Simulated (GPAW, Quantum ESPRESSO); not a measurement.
# Cl K-edge XANES of CdCl2 (R-3m), part 3 of 6

Do two independent programs agree on the Cl K edge of CdCl2 (R-3m)? The same cell and functional are run with XSpectra and with GPAW.

Quantum ESPRESSO 7.5 and GPAW 26.7.0; core-hole supercells, plane-wave PAW LDA.

So far. Step 2 (Ground state of the crystal (Quantum ESPRESSO)): The mesh shows a gap of 3.07 eV, so the hole is first treated in a charged cell, without the excited electron. Step 3 (Spectrum without a core hole, Cl atom 2 (Quantum …): Main maxima below 24 eV (height): 1.5 eV (2.05), 6.2 eV (1.91), 7.3 eV (1.93), 17.0 eV (1.35), 19.2 eV (1.23) and 22.2 eV (1.13). A K edge sees empty p states on the absorber.

The database entry behind the starting cell has ideal inner coordinates that were not refined, so it need not match the best structure at ambient conditions.

### Step 8. Spectrum with FCH, Cl atom 2 (Quantum ESPRESSO)

Level of this step: X-ray absorption near-edge structure, plane-wave PAW LDA, one-electron final states by a Lanczos continued fraction (Quantum ESPRESSO).

The Lanczos recursion gives the spectrum without computing empty bands; each polarisation needs a run of its own on the full k mesh. xe0 is set between filled and empty states, and states below it are cut. The file of filecore holds the core orbital, taken from the hole-free data set.

xspectra.in reads:

```
&input_xspectra
   calculation='xanes_dipole', edge='K'
   prefix='x', outdir='tmp', xiabs=2, xe0=4.3123
   xonly_plot=.false., x_save_file='xanes.sav'
   xniter=3000, xcheck_conv=20, xerror=0.005
   xcoordcrys=.false., xepsilon(1)=1, xepsilon(2)=0, xepsilon(3)=0
/
&plot
   xnepoint=413, xemin=-10, xemax=45, terminator=.true., cut_occ_states=.true.
   xgamma=0.4
/
&pseudos
   filecore='../Cl.wfc'
/
&cut_occ
   cut_desmooth=0.1, cut_stepl=0.05, cut_stepu=0.05, cut_ierror=1e-5
/
4 4 4 0 0 0
```

xspectra_1.in, as its differences from xspectra.in of step 8:

```diff
@@ -5,3 +5,3 @@
    xniter=3000, xcheck_conv=20, xerror=0.005
-   xcoordcrys=.false., xepsilon(1)=1, xepsilon(2)=0, xepsilon(3)=0
+   xcoordcrys=.false., xepsilon(1)=0, xepsilon(2)=0, xepsilon(3)=1
 /
```

The run is started by

```sh
$ OMP_NUM_THREADS=1 mpirun --oversubscribe --bind-to none -np 8 xspectra.x -nk 8 -in xspectra.in > xspectra.out
```

The log of the run:

```text
     [... banner and references ...]
Reading input_file

     calculation: xanes_dipole

     xepsilon  [cartesian coordinates]:   1.000000   0.000000   0.000000

     xonly_plot: FALSE
        => complete calculation: Lanczos + spectrum plot

     filecore (core-wavefunction file): ../Cl.wfc

     main plot parameters:
        cut_occ_states: TRUE
        gamma_mode:  constant
        -> using xgamma [eV]:  0.40
        xemin [eV]: -10.00
        xemax [eV]:  45.00
        xnepoint:  413
        xe0 [eV]:   4.312300 (energy zero read in input file)

     WARNING: variable ef_r is obsolete

                      Reading SCF save directory: x.save

     tmp/x.save/

     Exchange-correlation= PZ
                           (   1   1   0   0   0   0   0)

     G-vector sticks info

     Message from routine divide_et_impera:
     suboptimal parallelization: some nodes have no k-points

                           Getting the Fermi energy

     From SCF save directory:
        ehomo [eV]:    2.9993 (highest occupied level)
        elumo [eV]:    5.6252 (lowest occupied level)
        ef    [eV]:    2.9993

     -> ef (in eV) will be written in x_save_file

                           Energy zero of the spectrum

     -> ef will NOT be used as energy zero of the spectrum
       (because xe0 read in input file)

     G-vector sticks info

     bravais-lattice index     =            0
     lattice parameter (alat)  =      13.8397  a.u.
     unit-cell volume          =    2016.6553 (a.u.)^3
     number of atoms/cell      =           12
     number of atomic types    =            3
     number of electrons       =       104.00
     number of Kohn-Sham states=           56
     kinetic-energy cutoff     =      51.0000  Ry
     charge density cutoff     =     560.0000  Ry
     Exchange-correlation= PZ
                           (   1   1   0   0   0   0   0)

     celldm(1)=  13.839678  celldm(2)=   0.000000  celldm(3)=   0.000000
     celldm(4)=   0.000000  celldm(5)=   0.000000  celldm(6)=   0.000000

     crystal axes: (cart. coord. in units of alat)
               a(1) = (   0.525695  -0.303510   0.794687 )
               a(2) = (  -0.525695  -0.303510   0.794687 )
               a(3) = (   0.000000  -0.607020  -0.794687 )

     reciprocal axes: (cart. coord. in units 2 pi/alat)
               b(1) = (  0.951122 -0.549131  0.419453 )
               b(2) = ( -0.951122 -0.549131  0.419453 )
               b(3) = (  0.000000 -1.098261 -0.419453 )

     PseudoPot. #1 for Cd:     Pseudo is Projector augmented-wave + core cor, Zval = 12.0

     PseudoPot. #2 for Cl:     Pseudo is Projector augmented-wave + core cor, Zval =  8.0

     PseudoPot. #3 for Cl:     Pseudo is Projector augmented-wave + core cor, Zval =  7.0

     atomic species   valence    mass     pseudopotential
     Cd               12.00     1.00000     Cd( 1.00)
     Cl0               8.00     1.00000     Cl( 1.00)
     Cl                7.00     1.00000     Cl( 1.00)

      6 Sym. Ops. (no inversion) found

   Cartesian axes

     site n.     atom                  positions (alat units)
         1        Cd     tau(   1) = (   0.0000000  -0.0000000   0.0000000  )
         2        Cd     tau(   2) = (   0.0000000  -0.3035100   0.7946866  )
         3        Cd     tau(   3) = (  -0.2628474  -0.4552650   0.0000000  )
         4        Cd     tau(   4) = (   0.2628474  -0.4552650   0.0000000  )
         5        Cl0    tau(   5) = (   0.0000000  -0.6070200   0.9933582  )
         6        Cl     tau(   6) = (   0.0000000  -0.3035100   0.1986716  )
         7        Cl     tau(   7) = (   0.2628474  -0.7587750   0.1986716  )
         8        Cl     tau(   8) = (  -0.2628474  -0.7587750   0.1986716  )
         9        Cl     tau(   9) = (   0.0000000  -0.6070200  -0.1986716  )
        10        Cl     tau(  10) = (   0.0000000  -0.9105300   0.5960149  )
        11        Cl     tau(  11) = (  -0.2628474  -0.4552650   0.5960149  )
        12        Cl     tau(  12) = (   0.2628474  -0.4552650   0.5960149  )

[...]
k(    3) = (   0.0000000  -0.5491307  -0.2097263), wk =   0.0312500
        k(    4) = (   0.0000000  -0.8236961  -0.3145894), wk =   0.0312500
        k(    5) = (  -0.2377806  -0.1372827   0.1048631), wk =   0.0312500
[...]
k(   62) = (   0.0000000  -1.0982615   0.5243157), wk =   0.0312500
        k(   63) = (   0.0000000  -1.3728269   0.4194526), wk =   0.0312500
        k(   64) = (   0.0000000  -1.6473922   0.3145894), wk =   0.0312500

     Dense  grid:   451241 G-vectors     FFT dimensions: ( 108, 108, 108)

     Smooth grid:    99255 G-vectors     FFT dimensions: (  64,  64,  64)

     The potential is recalculated from file :
     tmp/x.save/charge-density

     Starting wfcs are   68 atomic wfcs
     Checking if some PAW data can be deallocated...

               Reading core wavefunction file for the absorbing atom

     ../Cl.wfc successfully read

                              Attributing the PAW radii
                     for the absorbing atom [units: Bohr radius]

        PAW proj 1: r_paw(l= 0)= 1.95  (1.5*r_cut)
        PAW proj 2: r_paw(l= 0)= 1.95  (1.5*r_cut)
        PAW proj 3: r_paw(l= 1)= 2.40  (1.5*r_cut)
        PAW proj 4: r_paw(l= 1)= 2.40  (1.5*r_cut)

        NB: The calculation will not necessary use all these r_paw values.
            - For a edge in the electric-dipole approximation,
              only the r_paw(l=1) values are used.
            - For a K edge in the electric-quadrupole approximation,
              only the r_paw(l=2) values are used.

            - For a L2 or L3 edge in the electric-quadrupole approximation,

              all projectors (s, p and d) are used.

                          Starting XANES calculation
                     in the electric dipole approximation

     Method of calculation based on the Lanczos recursion algorithm
        - STEP 1: Construction of a kpoint-dependent Lanczos basis,
          in which the Hamiltonian is tridiagonal (each 'iter'
          corresponds to the calculation of one more Lanczos vector)
        - STEP 2: Calculation of the cross-section as a continued fraction
          averaged over the k-points.

     ... Begin STEP 1 ...

        Radial transition matrix element(s) used in the calculation of the
        initial vector of the Lanczos basis (|tilde{phi}_abs> normalized)
        | For PAW proj. (l=1) #1: radial matrix element =   0.019254763
        | For PAW proj. (l=1) #2: radial matrix element =   0.026369894

NB: the     8 k-point are not all listed below because npool=  8
        |-------------------------------------------------------------
        ! k-point #     1:  ( 0.0000, -0.0000,  0.0000),  0.0312,   1
        |-------------------------------------------------------------
 okvan= T
        |   Norm of the initial Lanczos vector: 0.18066145E-01
        |   Estimated error at iter     20:   1.00554885
        |   Estimated error at iter     40:   0.40062896
        |   Estimated error at iter     60:   0.30150713
        |   Estimated error at iter     80:   0.13868520
        |   Estimated error at iter    100:   0.10882515
[...]
!   => CONVERGED at iter    400 with error=  0.00489712
        |-------------------------------------------------------------
        ! k-point #     2:  ( 0.0000, -0.2746, -0.1049),  0.0312,   1
        |-------------------------------------------------------------
 okvan= T
        |   Norm of the initial Lanczos vector: 0.18065939E-01
[...]
!   => CONVERGED at iter    400 with error=  0.00346469
        |-------------------------------------------------------------
     [... 5 further k-points ...]
        ! k-point #     8:  (-0.2378, -0.9610, -0.2097),  0.0312,   1
        |-------------------------------------------------------------
 okvan= T
        |   Norm of the initial Lanczos vector: 0.18065019E-01
[...]
|   Estimated error at iter    360:   0.01465561
        |   Estimated error at iter    380:   0.01535692
        |   Estimated error at iter    400:   0.01134339
        !   => CONVERGED at iter    420 with error=  0.00417727

     Results of STEP 1 successfully written in x_save_file
     x_save_file name:
     ->  xanes.sav
     x_save_file version:  2

     ... End STEP 1 ...

     ... Begin STEP 2 ...

     The spectrum is calculated using the following parameters:
        xe0 [eV]:    4.3123
        the occupied states are elimintate from the spectrum
        xemin [eV]: -10.00
        xemax [eV]:  45.00
        xnepoint:  413
        constant broadening parameter [eV]:    0.400
        Core level energy [eV]:  -2822.
         (from electron binding energy of neutral atoms in X-ray data booklet)

     Cross-section successfully written in xanes.dat

     ... End STEP 2 ...

                                END JOB XSpectra
```

The job ended after 88 s (8 MPI ranks of Arm Neoverse V2, shared host; peak memory 0.39 GiB; 12 min of CPU time).

The Cl K spectrum, Cl atom 2, full core hole (charged cell) (energy from the lowest empty level; intensity scaled to a mean of 1 over the first 20 eV; the points at xe0, where the cut of filled states can leave a spike, are interpolated; polarised curves are means over the symmetry-equivalent atoms):

```
E (eV)  isotropic  ε ⊥ c  ε ∥ c
  -2.0       0.06   0.06   0.05
  -1.5       0.07   0.07   0.07
  -1.0       0.09   0.10   0.09
  -0.5       0.14   0.14   0.13
   0.0       0.23   0.23   0.25
   0.5       0.50   0.47   0.56
   1.0       1.13   1.14   1.10
   1.5       1.82   2.11   1.25
   2.0       0.97   1.18   0.55
   2.5       0.44   0.50   0.32
   3.0       0.34   0.35   0.33
   3.5       0.46   0.43   0.54
   4.0       0.73   0.67   0.85
   4.5       1.03   1.02   1.06
   5.0       1.17   1.32   0.88
   5.5       1.47   1.75   0.91
   6.0       1.73   2.04   1.09
   6.5       1.65   1.76   1.44
   7.0       1.81   1.59   2.27
   7.5       1.61   1.25   2.35
   8.0       0.94   0.71   1.41
   8.5       0.65   0.54   0.86
   9.0       0.63   0.58   0.71
   9.5       0.58   0.55   0.64
  10.0       0.50   0.45   0.61
  10.5       0.50   0.45   0.60
  11.0       0.59   0.52   0.72
  11.5       0.61   0.55   0.73
  12.0       0.63   0.60   0.69
  12.5       0.65   0.68   0.58
  13.0       0.72   0.78   0.60
  13.5       0.83   0.86   0.75
  14.0       0.81   0.82   0.79
  14.5       0.82   0.90   0.65
  15.0       1.10   1.25   0.80
  15.5       1.08   1.14   0.95
  16.0       1.19   1.20   1.19
  16.5       1.51   1.62   1.30
  17.0       1.59   1.70   1.36
  17.5       1.59   1.58   1.61
  18.0       1.41   1.33   1.59
  18.5       1.31   1.20   1.54
  19.0       1.23   1.15   1.37
  19.5       1.09   1.08   1.10
  20.0       1.01   1.00   1.04
  20.5       1.01   1.02   0.98
  21.0       1.03   1.07   0.93
  21.5       1.07   1.08   1.04
  22.0       1.14   1.03   1.37
  22.5       1.21   1.12   1.39
  23.0       1.07   1.07   1.05
  23.5       0.93   0.97   0.87
  24.0       0.92   0.90   0.95
  24.5       1.14   1.06   1.28
  25.0       1.22   1.19   1.26
  25.5       1.16   1.25   0.99
  26.0       1.16   1.30   0.88
  26.5       1.22   1.36   0.94
  27.0       1.28   1.35   1.16
  27.5       1.39   1.41   1.35
  28.0       1.50   1.63   1.25
  28.5       1.36   1.46   1.17
  29.0       1.28   1.34   1.16
  29.5       1.37   1.45   1.22
  30.0       1.54   1.53   1.57
  30.5       1.30   1.18   1.53
  31.0       1.15   1.03   1.38
  31.5       1.23   1.09   1.51
  32.0       1.24   1.09   1.55
```

Main maxima below 24 eV (height): 1.5 eV (1.83), 5.9 eV (1.75), 7.0 eV (1.82), 15.1 eV (1.14), 17.3 eV (1.65) and 22.3 eV (1.22). 

The hole costs E(hole) − E(ground) = 2820.38 eV, and the lowest empty level of the hole cell lies at 5.63 eV, which puts the zero at 2826.01 eV. One term is added: -17.80 eV, since the hole is spin-paired here and a spin-polarised one costs that much less in the free atom (computed apart). The photon energy is then 2808.21 eV. The functional and the charged cell's background leave an error in such absolute values: in the free atom LDA prices this hole 9.7 eV below PBE (computed apart), and PBE is itself good to a few eV.

### Step 9. Another broadening

The final state's lifetime shortens with energy, so measured features broaden above the edge; the saved Lanczos coefficients are redrawn with a width that grows.

xspectra_plot.in reads:

```
&input_xspectra
   calculation='xanes_dipole', edge='K'
   prefix='x', outdir='tmp', xiabs=2, xe0=4.3123
   xonly_plot=.true., x_save_file='xanes.sav'
   xniter=3000, xcheck_conv=20, xerror=0.005
   xcoordcrys=.false., xepsilon(1)=1, xepsilon(2)=0, xepsilon(3)=0
/
&plot
   xnepoint=413, xemin=-10, xemax=45, terminator=.true., cut_occ_states=.true.
   gamma_mode='variable', gamma_energy(1)=4, gamma_energy(2)=25, gamma_value(1)=0.32, gamma_value(2)=2.5
/
&pseudos
   filecore='../Cl.wfc'
/
&cut_occ
   cut_desmooth=0.1, cut_stepl=0.05, cut_stepu=0.05, cut_ierror=1e-5
/
4 4 4 0 0 0
```

The run is started by

```sh
$ OMP_NUM_THREADS=1 xspectra.x -in xspectra_plot.in > xspectra_plot.out
```

The log of the run:

```text
     [... banner and references ...]
Reading input_file
     -------------------------------------------------------------------------

     calculation: xanes_dipole

     xonly_plot: TRUE
        => only the spectrum plot

     main plot parameters:
        cut_occ_states: TRUE
        gamma_mode:  variable
        -> first, constant up to point ( 4.00, 0.32) [eV]
        -> then, linear up to point (25.00, 2.50) [eV]
        -> finally, constant up to xemax
        xemin [eV]: -10.00
        xemax [eV]:  45.00
        xnepoint:  413
[...]
xemin [eV]: -10.00
        xemax [eV]:  45.00
        xnepoint:  413
        energy-dependent broadening parameter:
         -> first, constant up to point ( 4.00, 0.32) [eV]
         -> then, linear up to point (25.00, 2.50) [eV]
         -> finally, constant up to xemax
        Core level energy [eV]:  -2822.
         (from electron binding energy of neutral atoms in X-ray data booklet)

     Cross-section successfully written in xanes.dat

     -------------------------------------------------------------------------
                                END JOB XSpectra
     -------------------------------------------------------------------------
[key lines of the parts left out:]
Fermi level [eV]:   2.9993
```

The job ended after 2.3 s (1 MPI rank; peak memory 0.05 GiB).

With a Lorentzian half width 0.32 eV up to 4 eV, rising linearly to 2.5 eV at 25 eV (counted from xe0, 1.3 eV below the zero used here), the maxima are 1.5 eV (2.15), 6.7 eV (1.59) and 17.3 eV (1.25).

### Step 10. Supercell with XCH, Cl atom 2 (Quantum ESPRESSO)

The holes are 7.3 Å apart. The excited electron is kept in the cell, where it fills the lowest empty states and screens the hole.

Changed against the first core-hole run: core hole to XCH.

scf.in reads:

```
&control
   calculation='scf', prefix='x', pseudo_dir='../pp', outdir='tmp', tprnfor=.true.
/
&system
   ibrav=0, nat=12, ntyp=3, nbnd=65
   ecutwfc=51, ecutrho=560
   occupations='smearing', smearing='gaussian', degauss=0.003
/
&electrons
   conv_thr=1.2e-07, electron_maxstep=120
   mixing_beta=0.5
/
ATOMIC_SPECIES
Cd 1.0 Cd.lda-n-kjpaw.UPF
Cl0 1.0 Cl.lda-nl-kjpaw-1sch.UPF
Cl 1.0 Cl.lda-nl-kjpaw.UPF
CELL_PARAMETERS angstrom
  3.85000000 -2.22279854 5.82000000
  -3.85000000 -2.22279854 5.82000000
  0.00000000 -4.44559707 -5.82000000
ATOMIC_POSITIONS crystal
Cd   0.00000000 0.00000000 0.00000000
Cd   0.50000000 0.50000000 0.00000000
Cd   0.00000000 0.50000000 0.50000000
Cd   0.50000000 0.00000000 0.50000000
Cl0  0.75000000 0.75000000 0.25000000
Cl   0.25000000 0.25000000 0.25000000
Cl   0.75000000 0.25000000 0.75000000
Cl   0.25000000 0.75000000 0.75000000
Cl   0.25000000 0.25000000 0.75000000
Cl   0.75000000 0.75000000 0.75000000
Cl   0.25000000 0.75000000 0.25000000
Cl   0.75000000 0.25000000 0.25000000
K_POINTS automatic
3 3 3 0 0 0
```

The run is started by

```sh
$ OMP_NUM_THREADS=1 mpirun --oversubscribe --bind-to none -np 8 pw.x -nk 4 -in scf.in > scf.out
```

The log of the run:

```text
     [... banner and references ...]
[banner, memory and clock lines left out]
using ibrav=0 with symmetry is DISCOURAGED, use correct ibrav instead

     bravais-lattice index     =            0
     lattice parameter (alat)  =      13.8397  a.u.
     unit-cell volume          =    2016.6553 (a.u.)^3
     number of atoms/cell      =           12
     number of atomic types    =            3
     number of electrons       =       105.00
     number of Kohn-Sham states=           65
     kinetic-energy cutoff     =      51.0000  Ry
     charge density cutoff     =     560.0000  Ry
     scf convergence threshold =      1.2E-07
     mixing beta               =       0.5000
     number of iterations used =            8  plain     mixing
     Exchange-correlation= SLA  PZ   NOGX NOGC
                           (   1   1   0   0   0   0   0)

     celldm(1)=  13.839678  celldm(2)=   0.000000  celldm(3)=   0.000000
     celldm(4)=   0.000000  celldm(5)=   0.000000  celldm(6)=   0.000000

     crystal axes: (cart. coord. in units of alat)
               a(1) = (   0.525695  -0.303510   0.794687 )
               a(2) = (  -0.525695  -0.303510   0.794687 )
               a(3) = (   0.000000  -0.607020  -0.794687 )

     reciprocal axes: (cart. coord. in units 2 pi/alat)
               b(1) = (  0.951122 -0.549131  0.419453 )
               b(2) = ( -0.951122 -0.549131  0.419453 )
               b(3) = (  0.000000 -1.098261 -0.419453 )

     PseudoPot. #1 for Cd:     Pseudo is Projector augmented-wave + core cor, Zval = 12.0

     PseudoPot. #2 for Cl:     Pseudo is Projector augmented-wave + core cor, Zval =  8.0

[...]
iteration # 11     ecut=    51.00 Ry     beta= 0.50
     Davidson diagonalization with overlap
     ethr =  2.21E-10,  avg # of iterations =  2.0

     End of self-consistent calculation

          k = 0.0000-0.0000 0.0000 ( 12409 PWs)   bands (ev):

   -15.4757 -10.6450 -10.1657 -10.1657 -10.0888 -10.0888 -10.0524  -9.8593
    -4.0641  -4.0641  -3.9054  -3.5043  -3.5043  -3.4638  -3.4638  -3.4494
    -3.4104  -3.3038  -3.2119  -3.2119  -3.1545  -3.1545  -3.0803  -3.0616
[...]
2.8586   2.9605   2.9660   2.9660   5.6647   6.7817   6.7817   6.9724
     8.5726   8.8517   9.0714   9.0714  11.3996  11.3997  11.4292  11.5247
    11.5247

     [... bands of 5 further k-points ...]

     the Fermi energy is     6.7209 ev

!    total energy              =   -2102.44306797 Ry
     total all-electron energy =    -51873.631497 Ry
     estimated scf accuracy    <       0.00000001 Ry
     smearing contrib. (-TS)   =      -0.00031695 Ry
     internal energy E=F+TS    =   -2102.44275102 Ry

     The total energy is F=E-TS. E is the sum of the following terms:
     one-electron contribution =    -226.94482960 Ry
     hartree contribution      =     187.65829954 Ry
     xc contribution           =    -145.70400281 Ry
     ewald contribution        =    -449.33227458 Ry
     one-center paw contrib.   =   -1468.11994357 Ry

     convergence has been achieved in  11 iterations

     Forces acting on atoms (cartesian axes, Ry/au):

     atom    1 type  1   force =    -0.00000000   -0.00000000    0.00311971
     atom    2 type  1   force =    -0.00000000    0.04476184   -0.02815712
     atom    3 type  1   force =     0.03876489   -0.02238092   -0.02815712
[...]
atom   11 type  3   force =    -0.00152562    0.00088082    0.01009282
     atom   12 type  3   force =     0.00152562    0.00088082    0.01009282

     Total force =     0.117522     Total SCF correction =     0.000099

     XML data file, charge density, pseudopotentials, collected wavefunctions
```

Run time: 29 s. Hardware: 8 MPI ranks; peak memory 0.38 GiB.

Energy with the hole: -705776.711 eV, cores included.

### Step 11. Excitation energy, Cl atom 2 (Quantum ESPRESSO)

With the excited electron kept in the cell the system stays neutral, and the energy difference is an excitation energy by itself. In a small cell that electron takes up a good share of the lowest empty band, or all of one, which shifts the value from the true onset.

The total-energy difference is 2826.85 eV. With the free-atom term of -17.80 eV for this edge, the photon energy is 2809.05 eV.

(Continued in part 4 of 6.)

[Banner, clock and machine lines of the logs are left out without a mark of their own.]

[Logs are printed without paths, hosts, clocks, repeated set-up lines and the standing remarks that a program may print on its own settings, such as how far it seeks lower states.]

[Hosts, paths, dates, database ids (printed as entryN), source tags and the programs' standing remarks are cut or masked in the printed files.]

[Lists of maxima count a maximum above −3 eV only where it reaches 4 % of the highest in the window and stands out from its surroundings by 2 % of it (1.5 % where it reaches 55 %); shoulders and weaker maxima are passed over, and of the rest the first, up to two pre-edge ones and the few strongest are named.]
